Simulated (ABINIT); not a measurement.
# Quasiparticle gap of TePb (Fm-3m) in ABINIT, part 2 of 3

How does a plane-wave GW calculation on TePb (Fm-3m) run from the first input to the gap?

ABINIT 10.8.3; PBE and many-body steps on it, plane waves. Known limits of the many-body steps: not at the basis limit; model gap, bands may invert with spin-orbit coupling; mesh may overstate the screening; no spin-orbit coupling; coarse k mesh.

So far. Step 2 (Ground state): The gap is direct, at (0.500, 0.000, 0.000).

## Step 3: Bands along the symmetry lines

Level of this step: DFT, PBE, plane waves, norm-conserving pseudopotentials (ABINIT).

Levels along a band path, at the cheap level, show where the edges lie and whether the meshes to come will hold them.

File run.abi:

```
acell 3*1.0 Angstrom
rprim 
  -0.000000000000 3.231000000000 3.231000000000
  3.231000000000 0.000000000000 3.231000000000
  3.231000000000 3.231000000000 0.000000000000
ntypat 2
znucl 52 82
natom 2
typat 1 2
xred 
  0.500000000000 0.500000000000 0.500000000000
  0.000000000000 0.000000000000 0.000000000000
pp_dirpath "pseudos"
pseudos "Te.upf, Pb.upf"
ecut 39
iscf -2
irdden 1
kptopt 0
nkpt 50
kpt 
  0.00000000 0.00000000 0.00000000
  0.06250000 0.00000000 0.06250000
  0.12500000 0.00000000 0.12500000
  0.18750000 0.00000000 0.18750000
  0.25000000 0.00000000 0.25000000
  0.31250000 0.00000000 0.31250000
  0.37500000 0.00000000 0.37500000
  0.43750000 0.00000000 0.43750000
  0.50000000 0.00000000 0.50000000
  0.51562500 0.03125000 0.51562500
  0.53125000 0.06250000 0.53125000
  0.54687500 0.09375000 0.54687500
  0.56250000 0.12500000 0.56250000
  0.57812500 0.15625000 0.57812500
  0.59375000 0.18750000 0.59375000
  0.60937500 0.21875000 0.60937500
  0.62500000 0.25000000 0.62500000
  0.37500000 0.37500000 0.75000000
  0.32812500 0.32812500 0.65625000
  0.28125000 0.28125000 0.56250000
  0.23437500 0.23437500 0.46875000
  0.18750000 0.18750000 0.37500000
  0.14062500 0.14062500 0.28125000
  0.09375000 0.09375000 0.18750000
  0.04687500 0.04687500 0.09375000
  0.00000000 0.00000000 0.00000000
  0.06250000 0.06250000 0.06250000
  0.12500000 0.12500000 0.12500000
  0.18750000 0.18750000 0.18750000
  0.25000000 0.25000000 0.25000000
  0.31250000 0.31250000 0.31250000
  0.37500000 0.37500000 0.37500000
  0.43750000 0.43750000 0.43750000
  0.50000000 0.50000000 0.50000000
  0.50000000 0.46875000 0.53125000
  0.50000000 0.43750000 0.56250000
  0.50000000 0.40625000 0.59375000
  0.50000000 0.37500000 0.62500000
  0.50000000 0.34375000 0.65625000
  0.50000000 0.31250000 0.68750000
  0.50000000 0.28125000 0.71875000
  0.50000000 0.25000000 0.75000000
  0.50000000 0.21875000 0.71875000
  0.50000000 0.18750000 0.68750000
  0.50000000 0.15625000 0.65625000
  0.50000000 0.12500000 0.62500000
  0.50000000 0.09375000 0.59375000
  0.50000000 0.06250000 0.56250000
  0.50000000 0.03125000 0.53125000
  0.50000000 0.00000000 0.50000000
istwfk *1
nband 30
nbdbuf 2
tolwfr 1e-08
nstep 40
prtwf 0
prtvol 0
indata_prefix "in"
outdata_prefix "out"
tmpdata_prefix "tmp"
```

Run with:

```console
$ OMP_NUM_THREADS=1 mpirun -n 8 abinit run.abi > log
```

Numbers of over 12 decimals in the logs are rounded to 6 here.

Log:

```text
.Version 10.8.3 of ABINIT. v10.8.2 released Aug 2026.

 Symmetries : space group Fm -3 m (#225); Bravais cF (face-center cubic)
[... echo of the input left out ...]
== DATASET  1 ==================================================================
-   mpi_nproc: 8, omp_nthreads: 1 (-1 if OMP is not activated)

--- !DatasetInfo
iteration_state: {dtset: 1, }
dimensions: {natom: 2, nkpt: 50, mband: 30, nsppol: 1, nspinor: 1, nspden: 1, mpw: 5346, }
cutoff_energies: {ecut:  39.0, pawecutdg:  -1.0, }
electrons: {nelect:   4.60000000E+01, charge:   0.00000000E+00, occopt:   1.00000000E+00, tsmear:   1.00000000E-02, }

 Real(R)+Recip(G) space primitive vectors, cartesian coordinates (Bohr,Bohr^-1):
 R(1)=  0.0000000  6.1057051  6.1057051  G(1)= -0.0818906  0.0818906  0.0818906
 R(2)=  6.1057051  0.0000000  6.1057051  G(2)=  0.0818906 -0.0818906  0.0818906
 R(3)=  6.1057051  6.1057051  0.0000000  G(3)=  0.0818906  0.0818906 -0.0818906
 Unit cell volume ucvol=  4.5523692E+02 bohr^3
 Angles (23,13,12)=  6.00000000E+01  6.00000000E+01  6.00000000E+01 degrees

 getcut: wavevector=  0.0000  0.0000  0.0000  ngfft=  50  50  50
         ecut(hartree)=     39.000   => boxcut(ratio)=   2.06061

--- Pseudopotential description ------------------------------------------------
- Te Generated using ONCVPSP code by D. R. Hamann
- 52.00000  24.00000  220131                  znucl, zion, pspdat
12 -101130 3 -1 1294                          pspcod,pspxc,lmax,lloc,mmax
     nproj     2     2     2     2
  pspatm : epsatm=   28.89495404
         --- l  ekb(1:nproj) -->
             0    9.158100   -0.350391
             1    3.254928   -0.666646
             2   -3.247931   -0.911641
[...]
pspatm: atomic psp has been read  and splines computed

- Pb Generated using ONCVPSP code by D. R. Hamann
- 82.00000  22.00000  220131                  znucl, zion, pspdat
12 -101130 3 -1 1692                          pspcod,pspxc,lmax,lloc,mmax
     nproj     2     2     2     1
  pspatm : epsatm=   27.21822286
         --- l  ekb(1:nproj) -->
[...]
3    9.337611
 pspatm: atomic psp has been read  and splines computed

--------------------------------------------------------------------------------

================================================================================
 prteigrs : about to open file out_EIG
 Non-SCF case, kpt    1 (  0.00000  0.00000  0.00000), residuals and eigenvalues=
  6.48E-09  9.54E-09  2.45E-09  2.46E-09  3.20E-09  1.63E-09  3.22E-09  7.98E-09
  1.41E-09  1.98E-09  3.06E-09  8.02E-09  8.71E-09  2.05E-09  5.22E-09  1.61E-09
  2.10E-09  2.48E-09  6.54E-09  6.72E-09  2.81E-09  4.07E-09  5.17E-09  8.13E-09
  9.46E-09  2.94E-09  4.43E-09  3.19E-09  9.13E-09  9.68E-06
 -5.5753E+00 -4.8660E+00 -3.7382E+00 -3.7382E+00 -3.7382E+00 -2.7230E+00
 -2.7230E+00 -2.7230E+00 -1.0629E+00 -1.0629E+00 -1.0627E+00 -1.0627E+00
[...]
Non-SCF case, kpt    2 (  0.06250  0.00000  0.06250), residuals and eigenvalues=
[...]
Non-SCF case, kpt    3 (  0.12500  0.00000  0.12500), residuals and eigenvalues=
[...]
Non-SCF case, kpt   49 (  0.50000  0.03125  0.53125), residuals and eigenvalues=
[...]
Non-SCF case, kpt   50 (  0.50000  0.00000  0.50000), residuals and eigenvalues=
[...]
--- !ResultsGS
iteration_state: {dtset: 1, }
comment   : Summary of ground state results
lattice_vectors:
- [ -0.0000000,   6.1057051,   6.1057051, ]
- [  6.1057051,   0.0000000,   6.1057051, ]
- [  6.1057051,   6.1057051,   0.0000000, ]
lattice_lengths: [   8.63477,    8.63477,    8.63477, ]
lattice_angles: [ 60.000,  60.000,  60.000, ] # degrees, (23, 13, 12)
lattice_volume:   4.5523692E+02
convergence: {deltae:  0.000E+00, res2:  0.000E+00, residm:  9.944E-09, diffor:  0.000E+00, }
etotal    :  -4.90302971E+02
entropy   :   0.00000000E+00
fermie    :   2.65657788E-01
cartesian_stress_tensor: null
pressure_GPa: null
xred      :
- [  5.0000E-01,   5.0000E-01,   5.0000E-01, Te]
- [  0.0000E+00,   0.0000E+00,   0.0000E+00, Pb]
cartesian_forces: null
force_length_stats: {min: null, max: null, mean: null, }

 Integrated electronic density in atomic spheres:
 ------------------------------------------------
 Atom  Sphere_radius  Integrated_density
[...]
================================================================================

 ----iterations are completed or convergence reached----

 Mean square residual over all n,k,spin=   49.649E-10; max=  99.437E-10
 reduced coordinates (array xred) for    2 atoms
       0.500000000000      0.500000000000      0.500000000000
       0.000000000000      0.000000000000      0.000000000000

 cartesian coordinates (angstrom) at end:
    1      3.231000     3.231000     3.231000
    2      0.000000     0.000000     0.000000
 length scales=  1.889726125908  1.889726125908  1.889726125908 bohr
              =  1.000000000000  1.000000000000  1.000000000000 angstroms
 prteigrs : about to open file out_EIG
 Eigenvalues (hartree) for nkpt=  50  k points:
 kpt#   1, nband= 30, wtk=  1.00000, kpt=  0.0000  0.0000  0.0000 (reduced coord)
[...]
kpt#   2, nband= 30, wtk=  1.00000, kpt=  0.0625  0.0000  0.0625 (reduced coord)
[...]
kpt#   3, nband= 30, wtk=  1.00000, kpt=  0.1250  0.0000  0.1250 (reduced coord)
[...]
kpt#  49, nband= 30, wtk=  1.00000, kpt=  0.5000  0.0313  0.5313 (reduced coord)
[...]
0.46095    0.46749    0.51096    0.64633    0.66028    0.67330
 kpt#  50, nband= 30, wtk=  1.00000, kpt=  0.5000  0.0000  0.5000 (reduced coord)
[...]
-1.06325   -1.06324   -1.06309   -1.06309   -1.06303   -0.35139   -0.34914   -0.34868
  -0.34784   -0.34784   -0.11435   -0.00237    0.10055    0.16288    0.16288    0.38714
   0.46679    0.46679    0.51198    0.64323    0.66970    0.67129

== END DATASET(S) ==============================================================
================================================================================

 -outvars: echo values of variables after computation  --------
            nband          30
             nkpt          50
          spgroup         225
 [... the other variables as echoed above ...]

 Calculation completed.
```

The job ended after 13 s (8 MPI ranks of AMD EPYC 9R45, shared host; peak memory 0.72 GiB; 1.7 min of CPU time).

This step gave:

```
gap                        : 0.7388 eV
k of the valence top       : 0.5, 0.5, 0.5
k of the conduction bottom : 0.5, 0.5, 0.5
least direct gap           : 0.7388 eV
```

The gap is 0.739 eV, as in the run before at this level.

Electronic bands along the path, in eV, zero at the top of the highest filled band:

```csv
point,band 20,band 21,band 22,band 23,band 24,band 25,band 26,band 27
Γ,-5.60,-1.35,-1.35,-1.35,4.08,4.08,4.08,5.83
halfway,-6.85,-2.15,-2.15,-1.40,2.60,4.08,4.50,4.50
X,-7.29,-4.49,-2.80,-2.80,3.31,5.47,5.47,6.70
halfway,-7.52,-4.40,-2.67,-2.59,3.61,4.91,5.05,6.49
U,-7.96,-4.11,-2.30,-2.08,3.58,3.79,5.14,5.94
jump to K,-7.96,-4.11,-2.30,-2.08,3.58,3.79,5.14,5.94
halfway,-7.31,-2.46,-0.76,-0.14,1.34,1.65,4.24,6.13
Γ,-5.60,-1.35,-1.35,-1.35,4.08,4.08,4.08,5.83
halfway,-7.01,-1.18,-1.18,-0.65,2.13,2.46,2.46,5.97
L,-8.58,-0.89,-0.89,0.00,0.74,1.28,1.28,8.39
halfway,-8.32,-2.77,-2.56,-0.46,1.34,3.57,4.03,6.85
W,-7.98,-3.78,-3.78,-0.36,1.68,5.23,5.23,6.86
halfway,-7.66,-4.30,-3.13,-1.85,3.67,3.93,5.79,6.29
X,-7.29,-4.49,-2.80,-2.80,3.31,5.47,5.47,6.70
```

The electronic bands as a text plot (rows in eV, shown from -8.0 to 5.8 only):

```
    5.5 |++        ++++    +     +++++++++++               ++++++
    5.0 |  ++   +++    ++++ ++                          ++++   +
    4.4 |  +++++        +     +++                      +    + +
    3.8 |++   ++++     ++++      ++++++++             +      ++
    3.2 | +       +++++                  +++         +         ++
    2.7 |     ++           +       ++      ++       ++      +
    2.1 |  ++               ++   ++         +++     +      +
    1.5 |    +                +++            +++++++ ++++++
    0.9 |                                      ++++++
    0.4 |
   -0.2 |    *                *****          **************
   -0.8 |  **               *********      **  *****       **
   -1.4 |**** **           ***     ************   ***
   -1.9 |    ***         ***     **                 **       **
   -2.5 |       ***********     *                    **        **
   -3.1 |                   ****                       *     ****
   -3.7 |         *        *                            *****
   -4.3 |          ********                                 *****
   -4.8 |
   -5.4 |*                            **
   -6.0 | ***                      ***  ***
   -6.6 |    *                   **        *
   -7.1 |     *********         *           *                  **
   -7.7 |              ****   **             **           *****
         Γ           X  U|K            Γ         L        W     X
```

## Step 4: Empty states on the mesh, 4×4×4 mesh, 184 bands

The sums over transitions need many empty states on a uniform mesh; this step solves for them.

File run.abi:

```
acell 3*1.0 Angstrom
rprim 
  -0.000000000000 3.231000000000 3.231000000000
  3.231000000000 0.000000000000 3.231000000000
  3.231000000000 3.231000000000 0.000000000000
ntypat 2
znucl 52 82
natom 2
typat 1 2
xred 
  0.500000000000 0.500000000000 0.500000000000
  0.000000000000 0.000000000000 0.000000000000
pp_dirpath "pseudos"
pseudos "Te.upf, Pb.upf"
ecut 39
ngkpt 4 4 4
nshiftk 1
shiftk 0 0 0
kptopt 1
chksymbreak 0
irdden 1
istwfk *1
nband 184
prtvol 0
optdriver 6
gwr_task "HDIAGO"
paral_kgb 0
occopt 1
indata_prefix "in"
outdata_prefix "out"
tmpdata_prefix "tmp"
```

Log:

```text
[banner, memory and clock lines left out]
.Version 10.8.3 of ABINIT. v10.8.2 released Aug 2026.

 Symmetries : space group Fm -3 m (#225); Bravais cF (face-center cubic)
[... echo of the input left out ...]
== DATASET  1 ==================================================================
-   mpi_nproc: 8, omp_nthreads: 1 (-1 if OMP is not activated)

--- !DatasetInfo
iteration_state: {dtset: 1, }
dimensions: {natom: 2, nkpt: 8, mband: 184, nsppol: 1, nspinor: 1, nspden: 1, mpw: 5346, }
cutoff_energies: {ecut:  39.0, pawecutdg:  -1.0, }
electrons: {nelect:   4.60000000E+01, charge:   0.00000000E+00, occopt:   1.00000000E+00, tsmear:   1.00000000E-02, }

.Using double precision arithmetic; gwpc =  8

- Reading GS density from: in_DEN

--- Pseudopotential description ------------------------------------------------
- Te Generated using ONCVPSP code by D. R. Hamann
- 52.00000  24.00000  220131                  znucl, zion, pspdat
12 -101130 3 -1 1294                          pspcod,pspxc,lmax,lloc,mmax
     nproj     2     2     2     2
  pspatm : epsatm=   28.89495404
         --- l  ekb(1:nproj) -->
             0    9.158100   -0.350391
             1    3.254928   -0.666646
             2   -3.247931   -0.911641
             3  -10.500497   -3.450012
 pspatm: atomic psp has been read  and splines computed

- Pb Generated using ONCVPSP code by D. R. Hamann
- 82.00000  22.00000  220131                  znucl, zion, pspdat
12 -101130 3 -1 1692                          pspcod,pspxc,lmax,lloc,mmax
     nproj     2     2     2     1
  pspatm : epsatm=   27.21822286
         --- l  ekb(1:nproj) -->
             0   15.655587    1.914583
             1    7.187683    1.168328
             2    3.424574    0.432546
             3    9.337611
 pspatm: atomic psp has been read  and splines computed

   2.58120614E+03                                ecore*ucvol(ha*bohr**3)

 Total charge density [el/Bohr^3]
)     Maximum=    4.2346E+00  at reduced coord.    0.4800    0.4800    0.5800
)     Minimum=    2.5660E-03  at reduced coord.    0.2600    0.2400    0.2400
   Integrated=    4.6000E+01

 === KS gaps after direct diagonalization ===
 Direct band gap semiconductor
 Fundamental gap:     0.739 (eV)
   VBM:     7.229 (eV) at k: [ 5.0000E-01,  0.0000E+00,  0.0000E+00]
   CBM:     7.968 (eV) at k: [ 5.0000E-01,  0.0000E+00,  0.0000E+00]
 Direct gap:         0.739 (eV) at k: [ 5.0000E-01,  0.0000E+00,  0.0000E+00]

== END DATASET(S) ==============================================================

 -outvars: echo values of variables after computation  --------
           etotal      0.0000000000E+00
            nband         184
             nkpt           8
          spgroup         225
 [... the other variables as echoed above ...]

 Calculation completed.
```

It took 40 s on 8 MPI ranks; peak memory 12 GiB.

Numbers from this step:

```
gap                                                           : 0.7389 eV
k of the valence top                                          : 0.5, 0, 0
k of the conduction bottom                                    : 0.5, 0, 0
least direct gap                                              : 0.7389 eV
k points computed                                             : 8
lowest point of the top converged band, above the valence top : 86.9043 eV
```

On this mesh the gap is 0.739 eV.

## Step 5: Screening, 4×4×4 mesh, 176 bands, screening to 163.3 eV

The RPA dielectric matrix is built and inverted for each q.

This step: RPA screening on PBE, plane waves, norm-conserving pseudopotentials.

Changes to run.abi since step 4:

```diff
@@ -20,10 +20,11 @@
 chksymbreak 0
-irdden 1
 istwfk *1
-nband 184
-prtvol 0
-optdriver 6
-gwr_task "HDIAGO"
-paral_kgb 0
 occopt 1
+irdwfk 1
+optdriver 3
+nband 176
+ecuteps 6
+inclvkb 2
+awtr 1
+symchi 1
 indata_prefix "in"
```

Log:

```text
.Version 10.8.3 of ABINIT. v10.8.2 released Aug 2026.

 Symmetries : space group Fm -3 m (#225); Bravais cF (face-center cubic)
[... echo of the input left out ...]
== DATASET  1 ==================================================================
-   mpi_nproc: 8, omp_nthreads: 1 (-1 if OMP is not activated)

--- !DatasetInfo
iteration_state: {dtset: 1, }
dimensions: {natom: 2, nkpt: 8, mband: 176, nsppol: 1, nspinor: 1, nspden: 1, mpw: 5346, }
cutoff_energies: {ecut:  39.0, pawecutdg:  -1.0, }
electrons: {nelect:   4.60000000E+01, charge:   0.00000000E+00, occopt:   1.00000000E+00, tsmear:   1.00000000E-02, }

 SCREENING: Calculation of the susceptibility and dielectric matrices

 Based on a program developped by R.W. Godby, V. Olevano, G. Onida, and L. Reining.
 Incorporated in ABINIT by V. Olevano, G.-M. Rignanese, and M. Torrent.
.Using double precision arithmetic ; gwpc =  8

[... cell and pseudopotentials left out ...]
--------------------------------------------------------------------------------

 ==== K-mesh for the wavefunctions ====
 Number of points in the irreducible wedge :     8
[... list of points left out ...]
 Together with 48 symmetry operations and time-reversal symmetry
 yields    64 points in the full Brillouin Zone.

 ==== Q-mesh for the screening function ====
 Number of points in the irreducible wedge :     8
[... list of points left out ...]
 Together with 48 symmetry operations and time-reversal symmetry
 yields    64 points in the full Brillouin Zone.

 setmesh: FFT mesh size selected  =    36x   36x   36
          total number of points  =        46656

 vcoul_init : cutoff-mode = AUXILIARY_FUNCTION
 q-points for optical limit:   1
     1)      0.000010    0.000020    0.000030

- screening: taking advantage of time-reversal symmetry
- Maximum band index for partially occupied states nbvw = 23
- Remaining bands to be divided among processors   nbcw = 153
- Number of bands treated by each node ~19

 Number of electrons calculated from density =   46.0000; Expected =   46.0000
 average of density, n =  0.101046
 r_s =    1.3319
 omega_plasma =   30.6631 [eV]

 calculating chi0 at frequencies [eV] :
  1    0.000000E+00    0.000000E+00
  2    0.000000E+00    3.066308E+01

--------------------------------------------------------------------------------
  q-point number  1        q = ( 0.000000, 0.000000, 0.000000) [r.l.u.]
--------------------------------------------------------------------------------
[... chi0 elements left out ...]
 For q-point:  0.000010 0.000020 0.000030
  dielectric constant =  38.5552
  dielectric constant without local fields =  41.2408

  Average fulfillment of the sum rule on Im[epsilon] for q-point    1 :     72.67  [%]
[... wings left out ...]
  q-point number  2        q = ( 0.250000, 0.000000, 0.000000) [r.l.u.]
--------------------------------------------------------------------------------
[... chi0 elements left out ...]
  Average fulfillment of the sum rule on Im[epsilon] for q-point    2 :     82.73  [%]

 [... 6 further q-points ...]
```

The job ended after 32 s (8 MPI ranks; peak memory 3.2 GiB).

This step gave:

```yaml
eps_infinity_with_local_fields_on_this_mesh_along_the_program_s_q_direction: 38.56
the_same_without_local_fields: 41.24
plasma_frequency: 30.66 eV
plane_waves_in_the_screening_matrix: 331
```

Local fields lower ε∞ by 7 %.

(Continued in part 3 of 3.)

[Paths, hosts, dates, memory and timing lines, banners, echoed tables and standing remarks are left out of the program output.]

[Logs are printed without paths, hosts, clocks, repeated set-up lines and the standing remarks that a program may print on its own settings, such as how far it seeks lower states.]

[Runs of the session that timed out or met a known fault of the program may be left out.]

[Hosts, paths, dates, database ids (printed as entryN), source tags and the programs' standing remarks are cut or masked in the printed files.]

[G0W0 gaps are taken among the corrected bands and points alone; a level outside them can change the order at an edge.]

[Where the unnamed code stands beside ABINIT at settings called matched, ABINIT's density can come from a denser mesh and the files from another edition; pairs whose starting gaps differed by over 0.03 eV were left out, so agreement reads better than it is.]
